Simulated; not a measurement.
# Polarisability and absorbance of two-dimensional Y2CBr2 (model structure), part 2 of 3

Aim: how much light one layer of Y2CBr2 (model structure) absorbs, and at which energies. The structure is a model built here, which may or may not match a known phase.

DFT, PBE, plane-wave PAW, default files, scalar-relativistic, independent-particle optical response without local fields.

So far: Starting point; Relaxation.

### 3. Ground state and bands

First the ground state: is it a metal or has it a gap?

This step: DFT, PBE, plane-wave PAW, default files, scalar-relativistic, ground state.

The cell differs from the one that the last finished run ended in (c 37.014 → 21.530 Å).

Input file input.yaml:

```yaml
crystal:
  lattice:
    - [3.7678635769, 2.9e-09, 0.0]
    - [-1.883931791, 3.2630655741, 0.0]
    - [0.0, 0.0, 21.53]
  atoms:
    - { symbol: "Y", position: [0.6666666667, 0.3333333333, 0.438067947] }
    - { symbol: "Y", position: [0.0, 0.0, 0.561932053] }
    - { symbol: Br, position: [0.0, 0.0, 0.3483127694] }
    - { symbol: Br, position: [0.6666666667, 0.3333333333, 0.6516872306] }
    - { symbol: C, position: [0.3333333333, 0.6666666667, 0.5] }
kpoints:
  mp_grid: { grid: [8, 8, 1] }
  band_path:
    path:
      - [0.0, 0.0, 0.0]
      - [0.5, 0.0, 0.0]
      - [0.33333333, 0.33333333, 0.0]
      - [0.0, 0.0, 0.0]
    npoints: 20
scf:
  occupations: { method: fermi_dirac, width: 0.05 }
  n_extra_bands: 9
hamiltonian:
  xc: pbe
  pseudopotentials: { kind: paw }
output:
  forces: true
  stress: true
  populations: true
  write_bands: true
  write_density: true
  write_potential: true
  elf: true
  volumetric_format: npy
```

Run with:

```
$ dft run input.yaml --threads 4 --pin off --max-ram 8192MiB --backend cpu --events-out ev --progress --plain --runs-dir out
```

Numbers of over 12 decimals in the logs are rounded to 6 here.

Output:

```text
[...]
Crystal: 5 atoms, lattice volume = 264.707 Å³
Basis set: ecut = 420 eV, 5183 PW (Γ), exchange–correlation on 54×54×288 points (8 copies of the dense FFT grid, shifted against one another)
Bands: 29, of which v1, the nominal top of the filled ones, is band 20 counted from 1 (19 counted from 0)
Symmetry: 12 space group operations
[...]
k-points: 10 of 64
[...]
SCF iter   1: F=—  HF=-13521.294845 eV  |F-HF|=—  |Δ(HF+E_count)|=         —  Δρ=1.40e-3  dr2=1.71e-2  ethr=1.77e-3  ⟨swp⟩=7.8  Hψ=1660  notcnv=0  defer=6
[...]
SCF iter   7: F=-13521.293413 eV  HF=-13521.293413 eV  |F-HF|=1.44e-8  |Δ(HF+E_count)|=   9.22e-7  Δρ=2.74e-6  dr2=3.02e-8  ethr=2.50e-10  ⟨swp⟩=19.0  Hψ=2632  notcnv=0
SCF 1 converged in 7 iterations: F = -13521.293413 eV  dr2 = 3.02e-8
[...]
NSCF: frozen V_eff on 61 k-points
SCF converged after 7 iterations
Free energy (F): -13521.293413 eV
[...]
Internal energy: -13521.293394 eV  (E = F + TS)
E sigma→0 (E₀):  -13521.293404 eV
Entropy (-TS):   -0.000019 eV (-0.004 meV/atom)
Fermi energy:    0.560777 eV
[...]
--- Forces (eV/Å), atoms counted from 1 ---
  atom   1  Y      0.00000000     0.00000000     0.00005071
  atom   2  Y     -0.00000000    -0.00000000    -0.00005071
  atom   3  Br    -0.00000000     0.00000000    -0.00025393
  atom   4  Br     0.00000000     0.00000000     0.00025393
  atom   5  C      0.00000000     0.00000000     0.00000000
  max |Σ_I F_I| component: 1.85e-17 eV/Å
--- Stress (GPa, compression-positive) ---
        0.005413      -0.000000       0.000000
       -0.000000       0.005413      -0.000000
        0.000000      -0.000000       0.000845
  P = ⅓ Tr σ = 0.0039 GPa (0.039 kbar)
--- Band table (eV; the first three rows and the last of 10) ---
  k-point 0: bands = [... 16 lower, -1.6707, -0.7740, 0.0916, 0.0916, 2.9533, 2.9533, 3.2159, 4.0034, ... 5 higher]
  k-point 1: bands = [... 16 lower, -1.7528, -0.6695, -0.2651, 0.0249, 2.4953, 3.2227, 3.3359, 4.2838, ... 5 higher]
  k-point 2: bands = [... 16 lower, -1.9468, -0.6499, -0.5320, -0.0227, 1.7406, 3.5929, 3.9135, 4.3750, ... 5 higher]
  k-point 9: bands = [... 16 lower, -2.8434, -0.9935, -0.6713, -0.1223, 2.6027, 3.7669, 4.1024, 4.8690, ... 5 higher]
--- Löwdin populations: 5 sites ---
  site symbol       q [e]
     0      Y     10.3397
     1      Y     10.3397
     2     Br      7.1482
     3     Br      7.1482
     4      C      4.8858
  spilling = 0.003456 (of n_electrons = 40.000000)
```

Run time: 4.6 s. Hardware: 4 threads of AMD EPYC 7R43, shared host; peak memory 0.7 GiB.

This step gave:

* free energy: -13521.2934 eV
* Fermi energy: 0.5608 eV
* gap by band count: 0.8992 eV
* electrons: 40
* symmetry operations: 12
* gap on the path: 0.8992 eV
* least direct gap on the path: 0.9510 eV

There is a gap, 0.90 eV on the path, so no carriers' term is needed.

Electronic bands along the path, in eV, zero at the Fermi level; v1 is the highest filled band, c1 the lowest empty one:

```
  point     v4     v3     v2     v1    c1    c2    c3    c4
      Γ  -2.23  -1.33  -0.47  -0.47  2.39  2.39  2.65  3.44
halfway  -2.51  -1.21  -1.09  -0.58  1.18  3.03  3.35  3.81
      M  -2.74  -1.74  -0.74  -0.52  0.43  3.67  4.57  4.81
halfway  -3.20  -1.65  -1.00  -0.71  1.31  3.66  4.00  4.20
      K  -3.39  -1.42  -1.42  -0.67  2.74  2.98  2.98  4.37
halfway  -2.72  -1.29  -1.04  -0.79  1.61  2.28  3.79  4.23
      Γ  -2.23  -1.33  -0.47  -0.47  2.39  2.39  2.65  3.44
```

Electrostatic potential energy in the ca plane at fractional y = 0.000, with atoms of Y and Br within 0.2 Å of it. With pseudopotentials it is smooth inside the atoms' cores, unlike the true potential.

Ten even steps from '0' (-56 eV) to '9' (6 eV), each cell a mean:
```
99999999999984000489999986200158999999999999
99999999999997323799999998522478999999999999
99999999999999888998889999876789999999999999
99999999999999999988888999988899999999999999
99999999999999999988778999999999989999999999
99999999999999999988788999999999989999999999
99999999999999999998889999888889999999999999
99999999999998656899999998754678999999999999
99999999999995100689999987300268999999999999
99999999999983000389999986100048999999999999
```
Atoms in or near the plane, at fractional coordinates: Y at (0.56, 0.00), Br at (0.35, 0.00).

ELF in the ca plane at fractional y = 0.000, with atoms of Y and Br within 0.2 Å of it. It is the smooth field of the valence electrons, not physical close to the nuclei.

Ten even steps from '0' (0.00) to '9' (0.87), each cell a mean:
```
00000000025899403985111114987971000000000000
00000000014799989973012212699841122100000000
00000000002478999731002442234213666431000000
00000000000124555210112576410026888753100000
00000000000000011001222578731147999864100000
00000000000011232101212577521137899863100000
00000000001257887520012564211114787642000000
00000000013689999951002331477621344310000000
00000000024799747984112213899961010000000000
00000000025899201885211115975971000000000000
```
Atoms in or near the plane, at fractional coordinates: Y at (0.56, 0.00), Br at (0.35, 0.00).

### 4. Spectrum

With the density converged, the vertical transitions are summed over the zone.

This step: DFT, PBE, plane-wave PAW, default files, scalar-relativistic, independent-particle optical response without local fields.

input.yaml, the sections that differ from step 3:

```yaml
kpoints:
  mp_grid: { grid: [8, 8, 1] }
scf:
  occupations: { method: fixed }
output:
  optics:
    e_range: [0, 12]
    de: 0.05
    sigma: 0.05
    nscf_kmesh: { grid: [12, 12, 1] }
    bands: { spectra_wanted_up_to: 12 }
# crystal, hamiltonian: as in step 3
```

Output:

```text
[...]
Crystal: 5 atoms, lattice volume = 264.707 Å³
Basis set: ecut = 420 eV, 5183 PW (Γ)
Bands: 25, of which v1, the nominal top of the filled ones, is band 20 counted from 1 (19 counted from 0)
Symmetry: 12 space group operations
[...]
k-points: 10 of 64
[...]
SCF iter   1: F=—  HF=-13521.294538 eV  |F-HF|=—  |Δ(HF+E_count)|=         —  Δρ=1.38e-3  dr2=1.63e-2  ethr=1.77e-3  ⟨swp⟩=6.5  Hψ=1224  notcnv=0  defer=30
[...]
SCF iter  10: F=-13521.293380 eV  HF=-13521.293380 eV  |F-HF|=7.28e-12  |Δ(HF+E_count)|=  3.64e-12  Δρ=1.61e-8  dr2=5.76e-13  ethr=1.00e-12  ⟨swp⟩=13.4  Hψ=1039  notcnv=0
SCF 1 converged in 10 iterations: F = -13521.293380 eV  dr2 = 5.76e-13
[...]
output.optics: what the bands over the 64 summed would add to eps1, eps2 and the energy-loss function is held between a lower and an upper bound (9 Lanczos steps). eps1, eps2 and their loss function (loss_summed_bands) are given on every row as the summed bands alone make them. Along an axis, on a row where the two bounds hold the loss function to about 1 % of the greater of itself and 0.5 % of |1/eps|, its cell (loss_completed) is given, with the completed eps1 and eps2 that it is formed of (a cell that is left empty reads nan in the table and null in the record). The two bounds hold it so along every axis on all 241 rows up to 12.000 eV. [rest of the remark cut]
SCF converged after 10 iterations
Free energy (F): -13521.293380 eV
[...]
Internal energy: -13521.293380 eV  (E = F + TS)
E sigma→0 (E₀):  -13521.293380 eV
Fermi energy:    0.091608 eV
[...]
--- Band table (eV; the first three rows and the last of 10) ---
  k-point 0: bands = [... 16 lower, -1.6706, -0.7740, 0.0916, 0.0916, 2.9533, 2.9533, 3.2159, 4.0035, ... 1 higher]
  k-point 1: bands = [... 16 lower, -1.7527, -0.6695, -0.2652, 0.0249, 2.4953, 3.2227, 3.3359, 4.2840, ... 1 higher]
  k-point 2: bands = [... 16 lower, -1.9468, -0.6499, -0.5320, -0.0227, 1.7406, 3.5930, 3.9135, 4.3752, ... 1 higher]
  k-point 9: bands = [... 16 lower, -2.8434, -0.9935, -0.6713, -0.1223, 2.6027, 3.7669, 4.1024, 4.8690, ... 1 higher]
```

It took 32 s on 4 threads; peak memory 1.2 GiB; 2 min of CPU time.

This step gave:

| Quantity | Value |
| --- | --- |
| static polarisability along x | 6.925 Å |
| onset (0.5 % absorbance, or the direct gap if higher) | 0.9511 eV |
| strongest absorbance peak | 6.480 eV |
| peak absorbance | 28.25 % |
| least direct gap on the mesh | 0.9511 eV |
| bands summed | 64 |
| spectra valid up to | 16.77 eV |
| program's estimate of the k-sum error in Im epsilon | 0.08 % |
| electrons in the f-sum | 33.18 |

The absorbance of the free sheet, E ∥ x or y has structure finer than the step of the table below, so its rows give means over 0.5 eV, whole bins alone (the curve runs from 0 to 12 eV). Peaks (eV: height): 1.05: 5.97, 4.95: 17.0, 5.90: 18.9, 6.50: 28.0, 9.50: 18.1, 10.25: 18.1, 11.40: 13.1.

Table of absorbance of the free sheet, E ∥ x or y by photon energy; means over each step:

```
photon energy (eV)  absorbance of the free sheet, E ∥ x or y (%)
               0.5                                             0
               1.0                                          3.47
               1.5                                          4.52
               2.0                                          4.17
               2.5                                          4.54
               3.0                                          3.12
               3.5                                          2.65
               4.0                                          3.15
               4.5                                          6.93
               5.0                                          12.3
               5.5                                          13.7
               6.0                                          15.3
               6.5                                          22.5
               7.0                                          21.1
               7.5                                          15.2
               8.0                                          10.8
               8.5                                          12.0
               9.0                                          12.7
               9.5                                          15.1
              10.0                                          14.9
              10.5                                          14.6
              11.0                                          11.2
              11.5                                          11.7
```

The Im polarisability per area, E ∥ x or y has structure finer than the step of the table below, so its rows give means over 0.5 eV, whole bins alone (the curve runs from 0 to 12 eV). Peaks (eV: height): 1.00: 9.70, 4.30: 3.46, 4.95: 6.58, 5.90: 6.31, 6.50: 9.79, 9.50: 3.71, 10.25: 3.42.

Im polarisability per area, E ∥ x or y against photon energy; means over each step:

photon energy (eV), Im polarisability per area, E ∥ x or y (Å) and a bar:
```
      0.5       0.00 
      1.0       5.31 ######################
      1.5       5.05 #####################
      2.0       3.42 ##############
      2.5       3.03 ############
      3.0       1.71 #######
      3.5       1.23 #####
      4.0       1.28 #####
      4.5       2.63 ###########
      5.0       4.49 ##################
      5.5       4.59 ###################
      6.0       4.82 ####################
      6.5       7.29 ##############################
      7.0       6.11 #########################
      7.5       3.83 ################
      8.0       2.40 ##########
      8.5       2.52 ##########
      9.0       2.55 ##########
      9.5       2.97 ############
     10.0       2.77 ###########
     10.5       2.60 ###########
     11.0       1.82 ########
     11.5       1.81 #######
```

Re polarisability per area, E ∥ x or y against photon energy:

```
photon energy (eV)  Re polarisability per area, E ∥ x or y (Å)
              0.00                                        6.92
              0.25                                        7.07
              0.50                                        7.60
              0.75                                        9.17
              1.00                                        11.9
              1.25                                        4.28
              1.50                                        3.02
              1.75                                        2.85
              2.00                                        3.04
              2.25                                        2.85
              2.50                                        1.86
              2.75                                        2.24
              3.00                                        2.51
              3.25                                        2.89
              3.50                                        3.04
              3.75                                        3.47
              4.00                                        4.23
              4.25                                        5.55
              4.50                                        4.55
              4.75                                        5.69
              5.00                                        2.30
              5.25                                        3.76
              5.50                                        3.32
              5.75                                        3.13
              6.00                                        1.38
              6.25                                        3.95
              6.50                                        1.12
              6.75                                      -0.350
              7.00                                      -0.514
              7.25                                       -1.88
              7.50                                       -1.94
              7.75                                       -1.74
              8.00                                       -1.28
              8.25                                      -0.494
              8.50                                      -0.160
              8.75                                      -0.466
              9.00                                      -0.439
              9.25                                     0.00994
              9.50                                      -0.695
              9.75                                      -0.853
             10.00                                      -0.502
             10.25                                       -1.02
             10.50                                       -1.59
             10.75                                       -1.14
             11.00                                       -1.42
             11.25                                      -0.732
             11.50                                       -1.22
             11.75                                      -0.777
             12.00                                      -0.807
```

[end of part 2 of 3]

[Logs are printed without paths, hosts, clocks, repeated set-up lines and the standing remarks that a program may print on its own settings, such as how far it seeks lower states.]

[Hosts, paths, dates, database ids (printed as entryN), source tags and the programs' standing remarks are cut or masked in the printed files.]
